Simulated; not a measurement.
**Collinear magnetic orders of GdCl3**

Aim: find out whether GdCl3 carries moments, and which collinear order costs least.

Main program and level: unnamed code; PBEsol with U = 6 eV on Gd f; plane-wave spin-polarised DFT, collinear, default PAW files, self-consistent single point.

## 1. Starting point

Symmetry: P6_3/m, No. 176, hexagonal system. The conventional cell has a = 7.363 Å, b = 7.363 Å, c = 4.105 Å, α = 90.00°, β = 90.00°, γ = 120.00°. Nearest to Gd lie 9 Cl at 2.82 to 2.91 Å. Nearest to Cl lie 3 Gd at 2.82 to 2.91 Å. Farther neighbours and most contacts between anions are not listed.

## 2. Run 1 (ferro ++)

The density is converged from the given moments; the state reached depends on that start.

All moments start parallel, the simplest order.

The input, input.yaml:

```yaml
crystal:
  lattice:
    - [7.363, 0.0, 0.0]
    - [-3.6815, 6.3765450481, 0.0]
    - [0.0, 0.0, 4.105]
  atoms:
    - { symbol: Gd, position: [0.3333333333, 0.6666666667, 0.25], spin: 7.0 }
    - { symbol: Gd, position: [0.6666666667, 0.3333333333, 0.75], spin: 7.0 }
    - { symbol: Cl, position: [0.39, 0.3027, 0.25] }
    - { symbol: Cl, position: [0.0873, 0.39, 0.75] }
    - { symbol: Cl, position: [0.6973, 0.0873, 0.25] }
    - { symbol: Cl, position: [0.61, 0.6973, 0.75] }
    - { symbol: Cl, position: [0.9127, 0.61, 0.25] }
    - { symbol: Cl, position: [0.3027, 0.9127, 0.75] }
magnetization:
  spin_polarized: true
kpoints:
  mp_grid: { grid: [4, 4, 8] }
hamiltonian:
  xc: pbesol
  hubbard: { sites: [{ species: Gd, l: f, u_eff: 6.0 }] }
scf:
  occupations: { method: fermi_dirac, width: 0.1 }
  lower_state_search: "off"
checkpoint:
  write: ground.run
  compress: false
  write_wavefunctions: false
  write_every: 100000
```

On the command line:

```
$ dft run input.yaml --threads 4 --pin off --max-ram 15360MiB --backend cpu --events-out ev --progress --plain --runs-dir out
```

Numbers of over 12 decimals in the logs are rounded to 6 here.

Log:

```text
Gd: projections on atomic orbitals take those of the free atom [Kr 4d10] 4f7 5s2 5p6 5d1 6s2, of charge +0.00 (hamiltonian.pseudopotentials.projection_atoms); the dataset's partial waves leave at most 2.5e-4 of an orbital's norm unspanned inside its sphere
Cl: projections on atomic orbitals take those of the free atom [Ne] 3s2 3p5, of charge +0.00 (hamiltonian.pseudopotentials.projection_atoms); the dataset's partial waves leave at most 2.1e-7 of an orbital's norm unspanned inside its sphere
Engine: dft, aarch64-unknown-linux-gnu
Pseudopotentials: kind: paw
Pseudopotential: Gd, paw, valence charge 18, recommended cutoff 420 eV (normal), Gd.paw
Pseudopotential: Cl, paw, valence charge 7, recommended cutoff 420 eV (normal), Cl.paw
Functional definition: PBEsol
  exchange = pbesol_x
  correlation = pbesol_c
Crystal: 8 atoms, lattice volume = 192.732 Å³
Basis set: ecut = 420 eV, 3781 PW (Γ)
Bands: 56, of which v1, the nominal top of the filled ones, is band 39 counted from 1 (38 counted from 0)
Symmetry: 12 space group operations
Space group: P63/m (ITA 176), of the structure as read, at distance tolerance 5.8e-5 Å
Magnetic group: BNS 176.143 (UNI 1373), of the structure as read, at distance tolerance 5.8e-5 Å
k-points: 20 of 128
Non-local potential: Gd, projectors of the file, l = 0: 3, l = 1: 2, l = 2: 2, l = 3: 3
Non-local potential: Cl, projectors of the file, l = 0: 2, l = 1: 2, l = 2: 2
PAW form: soft (Blöchl's): semilocal exchange-correlation on the pseudo side does not see the compensation charge
PAW frozen core: Gd, regenerated for the run's functional, and the local potential with it (the file was generated under x = pbe(κ = 0.804, μ = 0.219515), c = pbe(β = 0.066725))
PAW frozen core: Cl, regenerated for the run's functional, and the local potential with it (the file was generated under x = pbe(κ = 0.804, μ = 0.219515), c = pbe(β = 0.066725))
PAW one-centre angular grid: Gd, 590 points (default); XC on 64 Gauss nodes
PAW one-centre angular grid: Cl, 110 points (default); XC on 64 Gauss nodes
Initial density: superposition of atomic densities (chi_scale 0.1, normalization cell, long waves kept (reshape's long-wave potential 0.09 eV rms))
Starting moments: Σ|m| = 14 μB on 2 of 8 sites
Initial wavefunctions: pseudopotential atomic-orbital guess
Functional: x = pbesol(κ = 0.804, μ = 0.123457), c = pbesol(β = 0.046)
SCF iter   1: F=—  HF=-24851.323871 eV  |F-HF|=—  |Δ(HF+E_count)|=         —  Δρ=4.47e-1 (↑1.78e-1 ↓4.47e-1)  dr2=1.00e3  dr2_m=3.97e1  M=2.751 μB ∫|m|=2.756 μB  β_m=0.30  ethr=3.10e-3  ⟨swp⟩=7.5  Hψ=8663  notcnv=0
preconditioner: auto → Kerker (q_TF=auto, 2.346 Å⁻¹)  [metal: Δε(μ)=0.003 eV  Ē_g=9.736 eV  σ=0.100 eV  W_gap=0.01  n_scr=44 (ndim 8)  ℏωp=22.1 eV  f_vac=0.077  D(μ)=12.78/eV (n_scr^D=130)]
spin=Collinear: Kerker preconditioning applied to the charge; magnetization (m = ρ↑ − ρ↓) channel mixes plain (no charge-response kernel on spin).
SCF iter   2: F=—  HF=-24961.230132 eV  |F-HF|=—  |Δ(HF+E_count)|=    1.10e2  Δρ=5.03e-1 (↑5.03e-1 ↓2.84e-1)  dr2=1.05e3  dr2_m=2.41e1  M=3.987 μB ∫|m|=3.987 μB  β_m=0.30  ethr=3.10e-3  ⟨swp⟩=15.4  Hψ=13262  notcnv=0  defer=290
SCF iter   3: F=—  HF=-24832.920374 eV  |F-HF|=—  |Δ(HF+E_count)|=    1.28e2  Δρ=2.60e-1 (↑1.73e-1 ↓2.60e-1)  dr2=1.31e1  dr2_m=8.22e1  M=14.000 μB ∫|m|=14.358 μB  β_m=1.00  ethr=3.10e-3  ⟨swp⟩=8.1  Hψ=9876  notcnv=0  defer=78
SCF iter   4: F=—  HF=-24813.612130 eV  |F-HF|=—  |Δ(HF+E_count)|=    1.93e1  Δρ=4.88e-2 (↑1.28e-2 ↓4.88e-2)  dr2=4.63e0  dr2_m=9.30e-1  M=14.000 μB ∫|m|=14.520 μB  β_m=1.00  ethr=3.10e-3  ⟨swp⟩=5.3  Hψ=7283  notcnv=0  defer=197
SCF iter   5: F=—  HF=-24826.722038 eV  |F-HF|=—  |Δ(HF+E_count)|=    1.31e1  Δρ=1.23e-2 (↑1.23e-2 ↓1.22e-2)  dr2=1.48e0  dr2_m=1.39e-2  M=13.947 μB ∫|m|=14.048 μB  β_m=0.30  ethr=3.10e-3  ⟨swp⟩=4.6  Hψ=6782  notcnv=0  defer=102
Mixer restart at iter 5: flushing history
spin-set hold released at iteration 5 (site moments contracting): the magnetisation degrees of freedom join the quasi-Newton model from the next iteration; the mixer history was flushed
SCF iter   6: F=—  HF=-24832.535231 eV  |F-HF|=—  |Δ(HF+E_count)|=    5.81e0  Δρ=6.05e-3 (↑3.19e-3 ↓6.05e-3)  dr2=3.07e-1  dr2_m=1.03e-2  M=14.000 μB ∫|m|=14.357 μB  β_m=0.58  ethr=1.90e-3  ⟨swp⟩=3.8  Hψ=4999  notcnv=0  defer=105
SCF iter   7: F=—  HF=-24839.349214 eV  |F-HF|=—  |Δ(HF+E_count)|=    6.81e0  Δρ=1.05e-2 (↑7.10e-3 ↓1.05e-2)  dr2=6.41e-1  dr2_m=7.18e-3  M=14.000 μB ∫|m|=14.350 μB  β_m=0.53  ethr=3.93e-4  ⟨swp⟩=3.8  Hψ=5258  notcnv=0  defer=105
SCF iter   8: F=—  HF=-24838.811545 eV  |F-HF|=—  |Δ(HF+E_count)|=   5.38e-1  Δρ=6.00e-3 (↑1.71e-3 ↓6.00e-3)  dr2=1.42e-1  dr2_m=2.02e-2  M=14.000 μB ∫|m|=14.346 μB  β_m=0.65  ethr=3.93e-4  ⟨swp⟩=4.5  Hψ=5735  notcnv=0  defer=102
SCF iter   9: F=—  HF=-24838.797279 eV  |F-HF|=—  |Δ(HF+E_count)|=   1.43e-2  Δρ=3.00e-3 (↑1.38e-3 ↓3.00e-3)  dr2=7.54e-2  dr2_m=5.96e-3  M=14.000 μB ∫|m|=14.338 μB  β_m=0.82  ethr=1.82e-4  ⟨swp⟩=2.4  Hψ=3156  notcnv=0  defer=100
SCF iter  10: F=—  HF=-24838.796971 eV  |F-HF|=—  |Δ(HF+E_count)|=   3.08e-4  Δρ=7.34e-4 (↑7.34e-4 ↓6.49e-4)  dr2=1.81e-2  dr2_m=2.93e-4  M=14.000 μB ∫|m|=14.328 μB  β_m=0.91  ethr=9.66e-5  ⟨swp⟩=2.9  Hψ=4263  notcnv=0  defer=100
SCF iter  11: F=—  HF=-24838.800937 eV  |F-HF|=—  |Δ(HF+E_count)|=   3.97e-3  Δρ=6.40e-4 (↑2.37e-4 ↓6.40e-4)  dr2=1.97e-3  dr2_m=1.23e-4  M=14.000 μB ∫|m|=14.323 μB  β_m=0.96  ethr=2.32e-5  ⟨swp⟩=2.0  Hψ=2963  notcnv=0  defer=100
SCF iter  12: F=—  HF=-24838.802552 eV  |F-HF|=—  |Δ(HF+E_count)|=   1.62e-3  Δρ=4.74e-4 (↑7.35e-5 ↓4.74e-4)  dr2=6.79e-4  dr2_m=8.93e-5  M=14.000 μB ∫|m|=14.323 μB  β_m=0.98  ethr=2.53e-6  ⟨swp⟩=2.0  Hψ=2891  notcnv=0  defer=100
SCF iter  13: F=—  HF=-24838.802546 eV  |F-HF|=—  |Δ(HF+E_count)|=   5.86e-6  Δρ=1.58e-4 (↑3.49e-5 ↓1.58e-4)  dr2=1.01e-4  dr2_m=1.14e-5  M=14.000 μB ∫|m|=14.324 μB  β_m=0.99  ethr=8.71e-7  ⟨swp⟩=2.4  Hψ=3594  notcnv=0  defer=100
SCF iter  14: F=—  HF=-24838.802563 eV  |F-HF|=—  |Δ(HF+E_count)|=   1.69e-5  Δρ=1.25e-5 (↑1.25e-5 ↓1.21e-5)  dr2=7.76e-7  dr2_m=8.42e-8  M=14.000 μB ∫|m|=14.325 μB  β_m=0.99  ethr=1.30e-7  ⟨swp⟩=2.0  Hψ=3671  notcnv=0  defer=100
SCF iter  15: F=—  HF=-24838.802327 eV  |F-HF|=—  |Δ(HF+E_count)|=   2.37e-4  Δρ=3.36e-6 (↑3.10e-6 ↓3.36e-6)  dr2=8.72e-8  dr2_m=2.87e-10  M=14.000 μB ∫|m|=14.325 μB  β_m=1.00  ethr=1.28e-10  ⟨swp⟩=10.8  Hψ=11837  notcnv=0
SCF iter  16: F=-24838.802327 eV  HF=-24838.802327 eV  |F-HF|=3.47e-9  |Δ(HF+E_count)|=   2.09e-7  Δρ=1.23e-6 (↑1.23e-6 ↓8.50e-7)  dr2=1.34e-8  dr2_m=3.35e-10  M=14.000 μB ∫|m|=14.325 μB  ethr=1.12e-10  ⟨swp⟩=1.0  Hψ=6098  notcnv=0
SCF 1 converged in 16 iterations: F = -24838.802327 eV  dr2 = 1.34e-8
  greatest PAW one-centre occupation: 0.998 electrons in one spin orbital (limit 2), on the Gd atom at site 1 (counted from 0), in its partial waves of l = 0
SCF converged after 16 iterations
Magnetization: 14.0000 μB (46.0000 up, 32.0000 down)
Absolute magnetization: 14.3255 μB (∫|ρ↑−ρ↓|, with the PAW one-centre terms)
Spin contamination: 0.0192 ħ² per cell (⟨S²⟩ above its minimum at these occupations)
Per-site moments (μB) at R_I (Å): [(6.988948, 1.163361), (6.988948, 1.163361), (-0.023721, 1.163361), (-0.023721, 1.163361), (-0.023721, 1.163361), (-0.023721, 1.163361), (-0.023721, 1.163361), (-0.023721, 1.163361)]
Free energy (F): -24838.802327 eV
Harris-Foulkes:  -24838.802327 eV  (|F-HF|=3.47e-9)
Internal energy: -24838.802327 eV  (E = F + TS)
E sigma→0 (E₀):  -24838.802327 eV
Fermi energy:    7.259663 eV
--- Per-component energies (eV) ---
  E_band       = -320.353462
  E_kinetic    = 1770.545827
  E_local      = -7085.713000  (includes V_loc(G=0)·N_el)
  E_nonlocal   = 753.062952
  E_hartree    = 2855.446597
  E_xc         = -1101.220864
  E_vxc        = -1235.786138  (∫ρ·V_xc dr)
  E_hubbard    = 0.220601  (on-site DFT+U / exact-exchange correction)
  E_vhub       = -41.753763  (the Hubbard potential's part of the band-sum identity)
  E_paw        = -16542.017137  (= ΣΔE_a)
  E_vpaw       = -191.612129  (= ΣTr[D̂ρ^β])
  E_aug_tail   = 0.000561  (compensation charges beyond the density's cutoff)
  E_ewald      = -5490.920800
  E_core_change = 1.792934  (= ΣΔE_core)
  E_smearing   = -0.000000  (= −TS)
  E_closure    = -0.000000  (closes the sum)
  Σ components = -24838.802327   (vs F -24838.802327, Δ=0.00e0)
Occupation matrices written to <dir>
```

The job ended after 18 s (4 threads of Arm Neoverse V1, shared host; peak memory 0.82 GiB).

The column dr2 measures how far the density is from self-consistency, as an energy; F and HF (Harris–Foulkes) agree once it is small.

Site moment by atom:

```csv
atom,site moment (μB)
Gd1,6.99
Gd2,6.99
Cl3,-0.02
Cl4,-0.02
Cl5,-0.02
Cl6,-0.02
Cl7,-0.02
Cl8,-0.02
```

The run ends ferromagnetic, with moments up to 6.99 μB.

## 3. Order 2, typed as antiferro q=(0,0,1/2) +−+−

Wavevectors q are in fractions of the reciprocal vectors of the first cell as typed.

Now an order with opposed moments, at the same cutoff and smearing.

This order needs a doubled cell of 16 atoms.

input.yaml, the sections that differ from step 2:

```yaml
crystal:
  lattice:
    - [7.363, 0.0, 0.0]
    - [-3.6815, 6.3765450481, 0.0]
    - [0.0, 0.0, 8.21]
  atoms:
    - { symbol: Gd, position: [0.3333333333, 0.6666666667, 0.125], spin: 7.0 }
    - { symbol: Gd, position: [0.3333333333, 0.6666666667, 0.625], spin: -7.0 }
    - { symbol: Gd, position: [0.6666666667, 0.3333333333, 0.375], spin: 7.0 }
    - { symbol: Gd, position: [0.6666666667, 0.3333333333, 0.875], spin: -7.0 }
    - { symbol: Cl, position: [0.39, 0.3027, 0.125] }
    - { symbol: Cl, position: [0.39, 0.3027, 0.625] }
    - { symbol: Cl, position: [0.0873, 0.39, 0.375] }
    - { symbol: Cl, position: [0.0873, 0.39, 0.875] }
    - { symbol: Cl, position: [0.6973, 0.0873, 0.125] }
    - { symbol: Cl, position: [0.6973, 0.0873, 0.625] }
    - { symbol: Cl, position: [0.61, 0.6973, 0.375] }
    - { symbol: Cl, position: [0.61, 0.6973, 0.875] }
    - { symbol: Cl, position: [0.9127, 0.61, 0.125] }
    - { symbol: Cl, position: [0.9127, 0.61, 0.625] }
    - { symbol: Cl, position: [0.3027, 0.9127, 0.375] }
    - { symbol: Cl, position: [0.3027, 0.9127, 0.875] }
kpoints:
  mp_grid: { grid: [4, 4, 4] }
# magnetization, hamiltonian, scf, checkpoint: as in step 2
```

Log:

```text
[...]
Crystal: 16 atoms, lattice volume = 385.464 Å³
Basis set: ecut = 420 eV, 7575 PW (Γ)
Bands: 111, of which v1, the nominal top of the filled ones, is band 78 counted from 1 (77 counted from 0)
Symmetry: 6 space group operations
[...]
k-points: 14 of 64
[...]
Starting moments: Σ|m| = 28 μB on 4 of 16 sites
Starting magnetic order: antiferromagnet; a translation exchanges its spin sublattices: spin-degenerate at every k-point
[...]
SCF iter   1: F=—  HF=-49702.831132 eV  |F-HF|=—  |Δ(HF+E_count)|=         —  Δρ=3.39e-1 (↑3.39e-1 ↓3.39e-1)  dr2=1.99e3  dr2_m=7.82e1  M=0.000 μB ∫|m|=5.589 μB  β_m=0.30  ethr=3.10e-3  ⟨swp⟩=5.4  Hψ=5632  notcnv=0  defer=104
[...]
SCF iter  16: F=-49677.603914 eV  HF=-49677.603914 eV  |F-HF|=1.34e-8  |Δ(HF+E_count)|=   6.86e-7  Δρ=1.34e-6 (↑1.34e-6 ↓1.34e-6)  dr2=4.09e-8  dr2_m=7.92e-10  M=0.000 μB ∫|m|=28.561 μB  ethr=6.41e-11  ⟨swp⟩=15.4  Hψ=8658  notcnv=0
SCF 1 converged in 16 iterations: F = -49677.603914 eV  dr2 = 4.09e-8
[...]
SCF converged after 16 iterations
Magnetization: 0.0000 μB (78.0000 up, 78.0000 down)
Absolute magnetization: 28.5596 μB (∫|ρ↑−ρ↓|, with the PAW one-centre terms)
[...]
Per-site moments (μB) at R_I (Å): [(6.989056, 1.163361), (-6.989056, 1.163361), (6.989056, 1.163361), (-6.989056, 1.163361), (-0.00659801, 1.163361), (0.00659801, 1.163361), (-0.00659801, 1.163361), (0.00659801, 1.163361), (-0.00659801, 1.163361), (0.00659801, 1.163361), (-0.00659801, 1.163361), (0.00659801, 1.163361), (-0.00659801, 1.163361), (0.00659801, 1.163361), (-0.00659801, 1.163361), (0.00659801, 1.163361)]
Free energy (F): -49677.603914 eV
[...]
Internal energy: -49677.603914 eV  (E = F + TS)
E sigma→0 (E₀):  -49677.603914 eV
Fermi energy:    7.289680 eV
[...]
Occupation matrices written to <dir>
```

Elapsed: 27 s, on 4 threads; peak memory 1.8 GiB; 1.7 min of CPU time.

Site moment by atom:

```csv
atom,site moment (μB)
Gd1,6.99
Gd2,-6.99
Gd3,6.99
Gd4,-6.99
Cl5,-0.01
Cl6,0.01
Cl7,-0.01
Cl8,0.01
Cl9,-0.01
Cl10,0.01
Cl11,-0.01
Cl12,0.01
Cl13,-0.01
Cl14,0.01
Cl15,-0.01
Cl16,0.01
```

The run ends antiferromagnetic, with moments up to 6.99 μB.

## 4. Start 3: antiferro +−

The density is converged from the given moments; the state reached depends on that start.

input.yaml, the sections that differ from step 3:

```yaml
crystal:
  lattice:
    - [7.363, 0.0, 0.0]
    - [-3.6815, 6.3765450481, 0.0]
    - [0.0, 0.0, 4.105]
  atoms:
    - { symbol: Gd, position: [0.3333333333, 0.6666666667, 0.25], spin: 7.0 }
    - { symbol: Gd, position: [0.6666666667, 0.3333333333, 0.75], spin: -7.0 }
    - { symbol: Cl, position: [0.39, 0.3027, 0.25] }
    - { symbol: Cl, position: [0.0873, 0.39, 0.75] }
    - { symbol: Cl, position: [0.6973, 0.0873, 0.25] }
    - { symbol: Cl, position: [0.61, 0.6973, 0.75] }
    - { symbol: Cl, position: [0.9127, 0.61, 0.25] }
    - { symbol: Cl, position: [0.3027, 0.9127, 0.75] }
kpoints:
  mp_grid: { grid: [4, 4, 8] }
# magnetization, hamiltonian, scf, checkpoint: as in step 3
```

Log:

```text
[...]
Crystal: 8 atoms, lattice volume = 192.732 Å³
Basis set: ecut = 420 eV, 3781 PW (Γ)
Bands: 56, of which v1, the nominal top of the filled ones, is band 39 counted from 1 (38 counted from 0)
Symmetry: 6 space group operations
[...]
k-points: 20 of 128 (time reversal used)
[...]
Starting moments: Σ|m| = 14 μB on 2 of 8 sites
[...]
Per-site moments (μB) at R_I (Å): [(6.988050, 1.163361), (-6.988050, 1.163361), (0.00764271, 1.163361), (-0.00764276, 1.163361), (0.00764271, 1.163361), (-0.00764276, 1.163361), (0.00764271, 1.163361), (-0.00764276, 1.163361)]
Free energy (F): -24838.800406 eV
[...]
Internal energy: -24838.800406 eV  (E = F + TS)
E sigma→0 (E₀):  -24838.800406 eV
Fermi energy:    7.298882 eV
[...]
Occupation matrices written to <dir>
[key lines of the parts left out:]
SCF converged after 17 iterations
Magnetization: 0.0000 μB (39.0000 up, 39.0000 down)
```

Run time: 25 s. Hardware: 4 threads; peak memory 0.77 GiB.

Site moment by atom:

```csv
atom,site moment (μB)
Gd1,6.99
Gd2,-6.99
Cl3,0.01
Cl4,-0.01
Cl5,0.01
Cl6,-0.01
Cl7,0.01
Cl8,-0.01
```

The run ends antiferromagnetic, with moments up to 6.99 μB, 0.240 meV an atom above the first run in free energy.

(Part 1 of 2 ends here.)

[Logs and program files are shortened in this print: banners, set-up blocks, solver, clock and traceback lines can be left out without a mark of their own.]

[Logs are printed without paths, hosts, clocks, repeated set-up lines and the standing remarks that a program may print on its own settings, such as how far it seeks lower states.]

[Hosts, paths, dates, database ids (printed as entryN), source tags and the programs' standing remarks are cut or masked in the printed files.]

[Where a cell is said to come from a database of computed structures, the database is the Materials Project.]
